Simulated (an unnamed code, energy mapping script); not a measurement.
# CrSBr: J from the energies of magnetic orders

Aim: the exchange couplings of CrSBr from the energies of a few collinear orders, and the ordering temperature that they give.

Method: PBE with U = 3.5 eV on Cr d, ortho-atomic projectors; plane waves, U on orthogonalised atomic orbitals unless named otherwise, collinear spin, no spin–orbit coupling, in the unnamed code.

## 1. Starting point

Symmetry: Pmmn, No. 59, orthorhombic system. Conventional cell: a = 3.540 Å, b = 4.755 Å, c = 8.394 Å, α = 90.00°, β = 90.00°, γ = 90.00°. Cr has 4 S at 2.39 to 2.42 Å and 2 Br at 2.51 Å nearest. S has 4 Cr at 2.39 to 2.42 Å nearest. Nearest to Br lie 2 Cr at 2.51 Å. Farther neighbours and most contacts between anions are not listed.

The cell comes from a database of computed structures, and need not be the one that the compound takes in experiment.

The U corrects the self-interaction that lets semilocal functionals spread d and f electrons too far. Its value here is typed, not computed.

## 2. Probe run

One run in the crystal's own cell, under PBE with U = 3.15 eV on Cr d, ortho-atomic projectors, shows which elements keep a moment. Transition or f elements with 0.3 μB or more enter the spin model; moments induced on other atoms do not.

Contents of input.yaml:

```yaml
crystal:
  lattice:
    - [3.54045614, 0.0, 0.0]
    - [0.0, 4.75547185, 0.0]
    - [0.0, 0.0, 8.39404235]
  atoms:
    - { symbol: Cr, position: [0.5, 0.0, 0.8787434], spin: 3.0 }
    - { symbol: Cr, position: [0.0, 0.5, 0.1212566], spin: 3.0 }
    - { symbol: S, position: [0.5, 0.5, 0.92950143] }
    - { symbol: S, position: [0.0, 0.0, 0.07049857] }
    - { symbol: Br, position: [0.0, 0.0, 0.66595786] }
    - { symbol: Br, position: [0.5, 0.5, 0.33404214] }
magnetization:
  spin_polarized: true
kpoints:
  mp_grid: { grid: [7, 6, 3] }
hamiltonian:
  xc: pbe
  hubbard:
    sites: [{ species: Cr, l: d, u_eff: 3.15 }]
    projectors: ortho-atomic
scf:
  occupations: { method: fermi_dirac, width: 0.05 }
output:
  eigenvalues: true
```

On the command line:

```bash
$ dft run input.yaml --threads 4 --pin off --max-ram 14336MiB --backend cpu --events-out ev --progress --plain --runs-dir out
```

Numbers of over 12 decimals in the logs are rounded to 6 here.

Output:

```text
Engine: dft, aarch64-unknown-linux-gnu
Pseudopotentials: kind: paw
Pseudopotential: Cr, paw, valence charge 14, recommended cutoff 420 eV (normal), Cr.paw
Pseudopotential: S, paw, valence charge 6, recommended cutoff 420 eV (normal), S.paw
Pseudopotential: Br, paw, valence charge 7, recommended cutoff 420 eV (normal), Br.paw
Functional definition: PBE
  parameter kappa = 0.804
  parameter beta = 0.066725
  exchange = pbe_x(kappa = kappa, mu = beta*pi^2/3)
  correlation = pbe_c(beta = beta)
Crystal: 6 atoms, lattice volume = 141.327 Å³
Basis set: ecut = 420 eV, 2721 PW (Γ)
Bands: 36, of which v1, the nominal top of the filled ones, is band 27 counted from 1 (26 counted from 0)
Symmetry: 8 space group operations
Space group: Pmmn (ITA 59), of the structure as read, at distance tolerance 5.2e-5 Å
Magnetic group: BNS 59.405 (UNI 503), of the structure as read, at distance tolerance 5.2e-5 Å
k-points: 32 of 126
Non-local potential: Cr, projectors of the file, l = 0: 3, l = 1: 2, l = 2: 3, l = 3: 1
Non-local potential: S, projectors of the file, l = 0: 2, l = 1: 2, l = 2: 2
Non-local potential: Br, projectors of the file, l = 0: 2, l = 1: 2, l = 2: 2
PAW form: soft (Blöchl's): semilocal exchange-correlation on the pseudo side does not see the compensation charge
PAW one-centre angular grid: Cr, 590 points (default); XC on 64 Gauss nodes
PAW one-centre angular grid: S, 110 points (default); XC on 64 Gauss nodes
PAW one-centre angular grid: Br, 110 points (default); XC on 64 Gauss nodes
Initial density: superposition of atomic densities (chi_scale 0.1, normalization cell, long waves kept (reshape's long-wave potential 0.92 eV rms))
Starting moments: Σ|m| = 6 μB on 2 of 6 sites
Initial wavefunctions: pseudopotential atomic-orbital guess
Functional: x = pbe(κ = 0.804, μ = 0.219515), c = pbe(β = 0.066725)
SCF iter   1: F=—  HF=-14132.608580 eV  |F-HF|=—  |Δ(HF+E_count)|=         —  Δρ=7.07e-2 (↑7.07e-2 ↓3.83e-2)  dr2=7.98e1  dr2_m=7.40e-1  M=6.005 μB ∫|m|=8.560 μB  β_m=1.00  ethr=3.10e-3  ⟨swp⟩=9.9  Hψ=11808  notcnv=0
preconditioner: auto → Kerker (q_TF=auto, 2.324 Å⁻¹)  [metal: Δε(μ)=0.039 eV  Ē_g=8.135 eV  σ=0.050 eV  W_gap=0.19  n_scr=30 (ndim 8)  ℏωp=19.3 eV  f_vac=0.092  D(μ)=1.85/eV (n_scr^D=10)]
spin=Collinear: Kerker preconditioning applied to the charge; magnetization (m = ρ↑ − ρ↓) channel mixes plain (no charge-response kernel on spin).
SCF iter   2: F=—  HF=-14128.921207 eV  |F-HF|=—  |Δ(HF+E_count)|=    3.69e0  Δρ=3.17e-2 (↑3.17e-2 ↓2.35e-2)  dr2=1.78e1  dr2_m=1.66e-1  M=6.000 μB ∫|m|=8.118 μB  β_m=0.30  ethr=3.10e-3  ⟨swp⟩=3.3  Hψ=5341  notcnv=0  defer=63
[...]
SCF iter  17: F=—  HF=-14126.892344 eV  |F-HF|=—  |Δ(HF+E_count)|=   1.89e-3  Δρ=4.88e-4 (↑4.13e-4 ↓4.88e-4)  dr2=2.18e-5  dr2_m=2.53e-4  M=6.000 μB ∫|m|=7.460 μB  β_m=0.82  ethr=2.38e-8  ⟨swp⟩=3.0  Hψ=4866  notcnv=0  defer=100
SCF iter  18: F=—  HF=-14126.893097 eV  |F-HF|=—  |Δ(HF+E_count)|=   7.53e-4  Δρ=1.28e-4 (↑1.28e-4 ↓6.15e-5)  dr2=1.42e-5  dr2_m=1.01e-5  M=6.000 μB ∫|m|=7.409 μB  β_m=0.89  ethr=2.38e-8  ⟨swp⟩=3.1  Hψ=5004  notcnv=0  defer=100
SCF iter  19: F=—  HF=-14126.893108 eV  |F-HF|=—  |Δ(HF+E_count)|=   1.07e-5  Δρ=5.36e-5 (↑5.36e-5 ↓3.51e-5)  dr2=1.19e-5  dr2_m=2.64e-7  M=6.000 μB ∫|m|=7.406 μB  β_m=0.95  ethr=2.38e-8  ⟨swp⟩=2.0  Hψ=3942  notcnv=0  defer=100
SCF iter  20: F=—  HF=-14126.893107 eV  |F-HF|=—  |Δ(HF+E_count)|=   1.20e-6  Δρ=1.14e-5 (↑1.14e-5 ↓8.46e-6)  dr2=5.73e-7  dr2_m=2.13e-8  M=6.000 μB ∫|m|=7.405 μB  β_m=0.97  ethr=2.20e-8  ⟨swp⟩=1.7  Hψ=2722  notcnv=0  defer=100
SCF iter  21: F=-14126.893107 eV  HF=-14126.893107 eV  |F-HF|=5.53e-10  |Δ(HF+E_count)|=   1.95e-8  Δρ=2.11e-6 (↑2.11e-6 ↓1.91e-6)  dr2=4.71e-8  dr2_m=2.03e-9  M=6.000 μB ∫|m|=7.405 μB  ethr=1.85e-10  ⟨swp⟩=9.4  Hψ=9523  notcnv=0
SCF 1 converged in 21 iterations: F = -14126.893107 eV  dr2 = 4.71e-8
[...]
SCF converged after 21 iterations
Magnetization: 6.0000 μB (30.0000 up, 24.0000 down)
Absolute magnetization: 7.4017 μB (∫|ρ↑−ρ↓|, with the PAW one-centre terms)
Spin contamination: 0.2848 ħ² per cell (⟨S²⟩ above its minimum at these occupations)
Per-site moments (μB) at R_I (Å): [(2.915013, 0.986946), (2.915013, 0.986946), (-0.206070, 0.986946), (-0.206070, 0.986946), (-0.058500, 1.037335), (-0.058500, 1.037335)]
Free energy (F): -14126.893107 eV
Harris-Foulkes:  -14126.893107 eV  (|F-HF|=5.53e-10)
Internal energy: -14126.893028 eV  (E = F + TS)
E sigma→0 (E₀):  -14126.893067 eV
Entropy (-TS):   -0.000079 eV (-0.013 meV/atom)
Fermi energy:    5.421080 eV
--- Per-component energies (eV) ---
  E_band       = -699.178447
  E_kinetic    = 1162.665385
  E_local      = -6825.097914  (includes V_loc(G=0)·N_el)
  E_nonlocal   = 361.106950
  E_hartree    = 2930.521453
  E_xc         = -1000.241868
  E_vxc        = -735.052557  (∫ρ·V_xc dr)
  E_hubbard    = 3.477734  (on-site DFT+U / exact-exchange correction)
  E_vhub       = -7.792012  (the Hubbard potential's part of the band-sum identity)
  E_paw        = -8088.074968  (= ΣΔE_a)
  E_vpaw       = -516.044546  (= ΣTr[D̂ρ^β])
  E_aug_tail   = 0.000752  (compensation charges beyond the density's cutoff)
  E_ewald      = -2671.250551
  E_smearing   = -0.000079  (= −TS)
  E_closure    = -0.000000  (closes the sum)
  Σ components = -14126.893107   (vs F -14126.893107, Δ=0.00e0)
--- Band table (eV; the first three rows and the last of 64) ---
  k-point 0 ↑: bands = [... 23 lower, 3.0418, 3.4782, 3.8156, 4.4471, 4.6855, 4.9386, 5.1457, 5.8924, ... 5 higher]
  k-point 1 ↑: bands = [... 23 lower, 3.2363, 3.5453, 3.6870, 4.1635, 4.8513, 4.8634, 5.0721, 5.7757, ... 5 higher]
  k-point 2 ↑: bands = [... 23 lower, 3.0616, 3.5885, 3.6500, 4.3184, 4.4484, 4.6522, 4.9036, 6.2860, ... 5 higher]
  k-point 31 ↓: bands = [... 23 lower, 3.8584, 8.3930, 8.3930, 8.8459, 8.8459, 9.0435, 9.0435, 9.4681, ... 5 higher]
Occupation matrices written to <dir>
```

It took 11 s on 4 threads of Arm Neoverse V1, shared host; peak memory 0.66 GiB.

Spin moment in the sphere by atom:

```
atom  spin moment in the sphere (μB)
 Cr1                            2.92
 Cr2                            2.92
  S3                           -0.21
  S4                           -0.21
 Br5                           -0.06
 Br6                           -0.06
```

The run ends ferromagnetic; Cr carries the moments.

## 3. A run to fix the orbital filling

A corrected shell can settle in several orbital fillings. One parallel run, with an occupation width a fifth wider than the orders use, therefore is to supply the occupation matrices. All orders start from them.

Edit input.yaml of step 2 so:

```diff
@@ -19,6 +19,6 @@
   hubbard:
-    sites: [{ species: Cr, l: d, u_eff: 3.15 }]
+    sites: [{ species: Cr, l: d, u_eff: 3.5 }]
     projectors: ortho-atomic
 scf:
-  occupations: { method: fermi_dirac, width: 0.05 }
+  occupations: { method: fermi_dirac, width: 0.06 }
 output:
```

Output:

```text
[...]
Crystal: 6 atoms, lattice volume = 141.327 Å³
Basis set: ecut = 420 eV, 2721 PW (Γ)
Bands: 36, of which v1, the nominal top of the filled ones, is band 27 counted from 1 (26 counted from 0)
Symmetry: 8 space group operations
[...]
k-points: 32 of 126
[...]
Starting moments: Σ|m| = 6 μB on 2 of 6 sites
[...]
SCF iter   1: F=—  HF=-14132.157281 eV  |F-HF|=—  |Δ(HF+E_count)|=         —  Δρ=7.21e-2 (↑7.21e-2 ↓3.70e-2)  dr2=7.89e1  dr2_m=8.53e-1  M=6.018 μB ∫|m|=8.745 μB  β_m=1.00  ethr=3.10e-3  ⟨swp⟩=9.7  Hψ=11715  notcnv=0
[...]
SCF iter  21: F=-14126.509431 eV  HF=-14126.509431 eV  |F-HF|=9.53e-9  |Δ(HF+E_count)|=   1.32e-7  Δρ=4.60e-6 (↑4.60e-6 ↓1.98e-6)  dr2=8.70e-8  dr2_m=5.44e-9  M=6.000 μB ∫|m|=7.511 μB  ethr=1.85e-10  ⟨swp⟩=10.1  Hψ=8701  notcnv=0
SCF 1 converged in 21 iterations: F = -14126.509431 eV  dr2 = 8.70e-8
[...]
SCF converged after 21 iterations
Magnetization: 6.0000 μB (30.0000 up, 24.0000 down)
Absolute magnetization: 7.5069 μB (∫|ρ↑−ρ↓|, with the PAW one-centre terms)
[...]
Per-site moments (μB) at R_I (Å): [(2.940643, 0.986946), (2.940643, 0.986946), (-0.220267, 0.986946), (-0.220267, 0.986946), (-0.066556, 1.037335), (-0.066556, 1.037335)]
Free energy (F): -14126.509431 eV
[...]
Internal energy: -14126.509100 eV  (E = F + TS)
E sigma→0 (E₀):  -14126.509265 eV
Entropy (-TS):   -0.000330 eV (-0.055 meV/atom)
Fermi energy:    5.396805 eV
[...]
--- Band table (eV; the first three rows and the last of 64) ---
  k-point 0 ↑: bands = [... 23 lower, 2.9498, 3.4826, 3.7811, 4.4418, 4.6362, 4.9438, 5.1445, 5.8651, ... 5 higher]
  k-point 1 ↑: bands = [... 23 lower, 3.2095, 3.5490, 3.6394, 4.1547, 4.8231, 4.8677, 5.0601, 5.7440, ... 5 higher]
  k-point 2 ↑: bands = [... 23 lower, 2.9718, 3.5463, 3.6402, 4.2750, 4.4346, 4.6496, 4.9035, 6.2530, ... 5 higher]
  k-point 31 ↓: bands = [... 23 lower, 3.8672, 8.5276, 8.5276, 8.9746, 8.9746, 9.1758, 9.1758, 9.5603, ... 5 higher]
Occupation matrices written to <dir>
```

Elapsed: 12 s, on 4 threads; peak memory 0.64 GiB.

Numbers from this step:

```yaml
final_state: ferromagnetic
electrons_in_the_corrected_shells: 4.673, 4.673 e
largest_moment: 2.941 μB
```

## 4. Order 1: parallel, cell A of 12 atoms

Each cell gets its own parallel run on the same mesh, so that most of the mesh error cancels in the differences.

Contents of input.yaml:

```yaml
crystal:
  lattice:
    - [0.0, 4.75547185, 0.0]
    - [7.08091228, 0.0, 0.0]
    - [-3.54045614, 0.0, -8.39404235]
  atoms:
    - { symbol: Cr, position: [0.0, 0.8106283, 0.1212566], spin: 3.0 }
    - { symbol: Cr, position: [0.0, 0.3106283, 0.1212566], spin: 3.0 }
    - { symbol: Cr, position: [0.5, 0.9393717, 0.8787434], spin: 3.0 }
    - { symbol: Cr, position: [0.5, 0.4393717, 0.8787434], spin: 3.0 }
    - { symbol: S, position: [0.5, 0.785249285, 0.07049857] }
    - { symbol: S, position: [0.5, 0.285249285, 0.07049857] }
    - { symbol: S, position: [0.0, 0.964750715, 0.92950143] }
    - { symbol: S, position: [0.0, 0.464750715, 0.92950143] }
    - { symbol: Br, position: [0.0, 0.66702107, 0.33404214] }
    - { symbol: Br, position: [0.0, 0.16702107, 0.33404214] }
    - { symbol: Br, position: [0.5, 0.08297893, 0.66595786] }
    - { symbol: Br, position: [0.5, 0.58297893, 0.66595786] }
magnetization:
  spin_polarized: true
kpoints:
  mp_grid: { grid: [6, 4, 4] }
hamiltonian:
  xc: pbe
  hubbard:
    sites:
      - { species: Cr, l: d, u_eff: 3.5 }
      - { site: 0, l: d, u_eff: 3.5, starting_ns: [{ spin: up, occupation_matrix: cr1_major }, { spin: down, occupation_matrix: cr1_minor }] }
      - { site: 1, l: d, u_eff: 3.5, starting_ns: [{ spin: up, occupation_matrix: cr1_major }, { spin: down, occupation_matrix: cr1_minor }] }
      - { site: 2, l: d, u_eff: 3.5, starting_ns: [{ spin: up, occupation_matrix: cr2_major }, { spin: down, occupation_matrix: cr2_minor }] }
      - { site: 3, l: d, u_eff: 3.5, starting_ns: [{ spin: up, occupation_matrix: cr2_major }, { spin: down, occupation_matrix: cr2_minor }] }
    projectors: ortho-atomic
    occupation_matrices:
      cr1_major:
        matrix:
          - [0.863, 0.0, 0.0, -0.213, 0.0]
          - [0.0, 0.536, 0.0, 0.0, 0.0]
          - [0.0, 0.0, 0.981, 0.0, 0.0]
          - [-0.213, 0.0, 0.0, 0.623, 0.0]
          - [0.0, 0.0, 0.0, 0.0, 0.988]
      cr1_minor:
        matrix:
          - [0.103, 0.0, 0.0, 0.078, 0.0]
          - [0.0, 0.256, 0.0, 0.0, 0.0]
          - [0.0, 0.0, 0.061, 0.0, 0.0]
          - [0.078, 0.0, 0.0, 0.203, 0.0]
          - [0.0, 0.0, 0.0, 0.0, 0.061]
      cr2_major:
        matrix:
          - [0.863, 0.0, 0.0, -0.213, 0.0]
          - [0.0, 0.536, 0.0, 0.0, 0.0]
          - [0.0, 0.0, 0.981, 0.0, 0.0]
          - [-0.213, 0.0, 0.0, 0.623, 0.0]
          - [0.0, 0.0, 0.0, 0.0, 0.988]
      cr2_minor:
        matrix:
          - [0.103, 0.0, 0.0, 0.078, 0.0]
          - [0.0, 0.256, 0.0, 0.0, 0.0]
          - [0.0, 0.0, 0.061, 0.0, 0.0]
          - [0.078, 0.0, 0.0, 0.203, 0.0]
          - [0.0, 0.0, 0.0, 0.0, 0.061]
scf:
  occupations: { method: fermi_dirac, width: 0.05 }
output:
  eigenvalues: true
  write_density: true
  write_potential: true
  elf: true
  volumetric_format: npy
```

Output:

```text
[...]
Crystal: 12 atoms, lattice volume = 282.653 Å³
Basis set: ecut = 420 eV, 5497 PW (Γ)
Bands: 72, of which v1, the nominal top of the filled ones, is band 54 counted from 1 (53 counted from 0)
Symmetry: 16 space group operations
[...]
k-points: 28 of 96
[...]
Starting moments: Σ|m| = 12 μB on 4 of 12 sites
[...]
SCF iter   1: F=—  HF=-28263.787593 eV  |F-HF|=—  |Δ(HF+E_count)|=         —  Δρ=5.96e-2 (↑5.96e-2 ↓3.48e-2)  dr2=1.22e2  dr2_m=1.30e0  M=12.015 μB ∫|m|=16.716 μB  β_m=1.00  ethr=3.10e-3  ⟨swp⟩=10.6  Hψ=19463  notcnv=0
[...]
SCF iter  11: F=—  HF=-28253.013672 eV  |F-HF|=—  |Δ(HF+E_count)|=   4.04e-3  Δρ=5.05e-4 (↑4.84e-4 ↓5.05e-4)  dr2=3.70e-4  dr2_m=5.41e-4  M=12.000 μB ∫|m|=15.150 μB  β_m=0.30  ethr=6.28e-6  ⟨swp⟩=2.0  Hψ=5408  notcnv=0  defer=408
[...]
spin-set hold released at iteration 11 (site moments contracting): the magnetisation degrees of freedom join the quasi-Newton model from the next iteration; the mixer history was flushed
SCF iter  12: F=—  HF=-28253.015567 eV  |F-HF|=—  |Δ(HF+E_count)|=   1.89e-3  Δρ=5.39e-4 (↑5.39e-4 ↓4.08e-4)  dr2=3.89e-4  dr2_m=5.30e-4  M=12.000 μB ∫|m|=15.130 μB  β_m=0.65  ethr=3.43e-7  ⟨swp⟩=2.1  Hψ=5317  notcnv=0  defer=408
[...]
SCF iter  18: F=-28253.019262 eV  HF=-28253.019262 eV  |F-HF|=1.56e-8  |Δ(HF+E_count)|=   1.51e-8  Δρ=1.59e-6 (↑1.59e-6 ↓8.05e-7)  dr2=3.08e-8  dr2_m=5.75e-10  M=12.000 μB ∫|m|=15.019 μB  ethr=9.26e-11  ⟨swp⟩=13.9  Hψ=16435  notcnv=0
SCF 1 converged in 18 iterations: F = -28253.019262 eV  dr2 = 3.08e-8
[...]
SCF converged after 18 iterations
Magnetization: 12.0000 μB (60.0000 up, 48.0000 down)
Absolute magnetization: 15.0115 μB (∫|ρ↑−ρ↓|, with the PAW one-centre terms)
[...]
Per-site moments (μB) at R_I (Å): [(2.940464, 0.986946), (2.940464, 0.986946), (2.940464, 0.986946), (2.940464, 0.986946), (-0.220177, 0.986946), (-0.220177, 0.986946), (-0.220177, 0.986946), (-0.220177, 0.986946), (-0.066487, 1.037335), (-0.066487, 1.037335), (-0.066487, 1.037335), (-0.066487, 1.037335)]
Free energy (F): -28253.019262 eV
[...]
Internal energy: -28253.019067 eV  (E = F + TS)
E sigma→0 (E₀):  -28253.019165 eV
Entropy (-TS):   -0.000195 eV (-0.016 meV/atom)
Fermi energy:    5.401515 eV
[...]
--- Specified on-site occupations, and those of the state reported ---
  electrons in the specified blocks: 18.7000 specified, 18.6939 found
  site 0 (l=d) ↑: largest change of an orbital's occupation 0.0005; electrons 3.9910 specified, 3.9903 found; spectral distance 0.0007
[...]
site 0 (l=d) ↓: largest change of an orbital's occupation 0.0005; electrons 0.6840 specified, 0.6832 found; spectral distance 0.0006
[...]
--- Band table (eV; the first three rows and the last of 56) ---
  k-point 0 ↑: bands = [... 50 lower, 3.4825, 3.6488, 3.6488, 3.7810, 4.4418, 4.4680, 4.4680, 4.6360, ... 14 higher]
  k-point 1 ↑: bands = [... 50 lower, 3.5264, 3.6636, 3.6636, 3.6842, 4.2618, 4.4568, 4.4568, 4.7549, ... 14 higher]
  k-point 2 ↑: bands = [... 50 lower, 3.5719, 3.5957, 3.6787, 3.6787, 4.0261, 4.4453, 4.4453, 4.8413, ... 14 higher]
  k-point 27 ↓: bands = [... 50 lower, 8.6155, 8.6155, 8.7470, 8.7470, 8.7618, 8.7618, 9.1355, 9.1355, ... 14 higher]
Occupation matrices written to <dir>
```

The job ended after 44 s (4 threads; peak memory 1.5 GiB; 2.8 min of CPU time).

Spin moment in the sphere by atom:

```
atom  spin moment in the sphere (μB)
 Cr1                            2.94
 Cr2                            2.94
 Cr3                            2.94
 Cr4                            2.94
  S5                           -0.22
  S6                           -0.22
  S7                           -0.22
  S8                           -0.22
 Br9                           -0.07
Br10                           -0.07
Br11                           -0.07
Br12                           -0.07
```

The run ends ferromagnetic.

Spin density in the bc plane at fractional x = 0.000, with atoms of Cr and S and Br within 0.2 Å of it.

Ten even steps from '_' (-0.1 e/Å³) to '@' (3.9 e/Å³), each cell a mean:
```
________________________________________
________________________________________
________________________________________
________________________________________
________________________________________
________________________________________
________________________________________
________________________________________
________________________________________
________________________________________
________________________________________
________________________________________
________________________________________
________________________________________
________________________________________
________________________________________
________________________________________
________________________________________
______________..__________________..____
__________..----..____________..----..__
________..++@@**..__________..++@@**..__
________..**%%--..__________..**%%--..__
__________::..________________::..______
________________________________________
```
Columns run along b (7.1 Å), rows up along c (9.1 Å). Atoms in or near the plane, at fractional coordinates: Cr at (0.81, 0.12), Cr at (0.31, 0.12), S at (0.96, 0.93), S at (0.46, 0.93), Br at (0.67, 0.33), Br at (0.17, 0.33).

ELF in the bc plane at fractional x = 0.000, with atoms of Cr and S and Br within 0.2 Å of it. It is the smooth field of the valence electrons, not physical close to the nuclei.

Values, 13 rows by 16 columns, each cell a mean:
```
0.43 0.85 0.64 0.19 0.32 0.76 0.73 0.25 0.43 0.85 0.64 0.19 0.32 0.76 0.73 0.25
0.74 0.67 0.25 0.09 0.52 0.80 0.70 0.55 0.74 0.67 0.25 0.09 0.52 0.80 0.70 0.55
0.47 0.15 0.02 0.06 0.40 0.70 0.78 0.71 0.47 0.15 0.02 0.06 0.40 0.70 0.78 0.71
0.03 0.01 0.01 0.01 0.08 0.19 0.20 0.11 0.03 0.01 0.01 0.01 0.08 0.19 0.20 0.11
0.00 0.00 0.00 0.00 0.00 0.00 0.00 0.00 0.00 0.00 0.00 0.00 0.00 0.00 0.00 0.00
0.00 0.01 0.03 0.08 0.13 0.10 0.03 0.01 0.00 0.01 0.03 0.08 0.13 0.10 0.03 0.01
0.03 0.22 0.51 0.69 0.72 0.59 0.27 0.03 0.03 0.22 0.51 0.69 0.72 0.59 0.27 0.03
0.36 0.75 0.75 0.66 0.83 0.78 0.36 0.06 0.36 0.75 0.75 0.66 0.83 0.78 0.36 0.06
0.76 0.62 0.08 0.11 0.74 0.68 0.21 0.27 0.76 0.62 0.08 0.11 0.74 0.68 0.21 0.27
0.82 0.74 0.56 0.74 0.63 0.28 0.14 0.37 0.82 0.74 0.56 0.74 0.63 0.28 0.14 0.37
0.40 0.50 0.46 0.30 0.40 0.66 0.48 0.16 0.40 0.50 0.46 0.30 0.40 0.66 0.48 0.16
0.31 0.30 0.18 0.41 0.86 0.84 0.50 0.23 0.31 0.30 0.18 0.41 0.86 0.84 0.50 0.23
0.79 0.82 0.50 0.21 0.38 0.33 0.56 0.78 0.79 0.82 0.50 0.21 0.38 0.33 0.56 0.78
```
Columns run along b (7.1 Å), rows up along c (9.1 Å). Atoms in or near the plane, at fractional coordinates: Cr at (0.81, 0.12), Cr at (0.31, 0.12), S at (0.96, 0.93), S at (0.46, 0.93), Br at (0.67, 0.33), Br at (0.17, 0.33).

(Continued in part 2 of 3.)

[Logs and program files are shortened in this print: banners, set-up blocks, solver, clock and traceback lines can be left out without a mark of their own.]

[Logs are printed without paths, hosts, clocks, repeated set-up lines and the standing remarks that a program may print on its own settings, such as how far it seeks lower states.]

[Hosts, paths, dates, database ids (printed as entryN), source tags and the programs' standing remarks are cut or masked in the printed files.]

[Where a cell is said to come from a database of computed structures, the database is the Materials Project.]
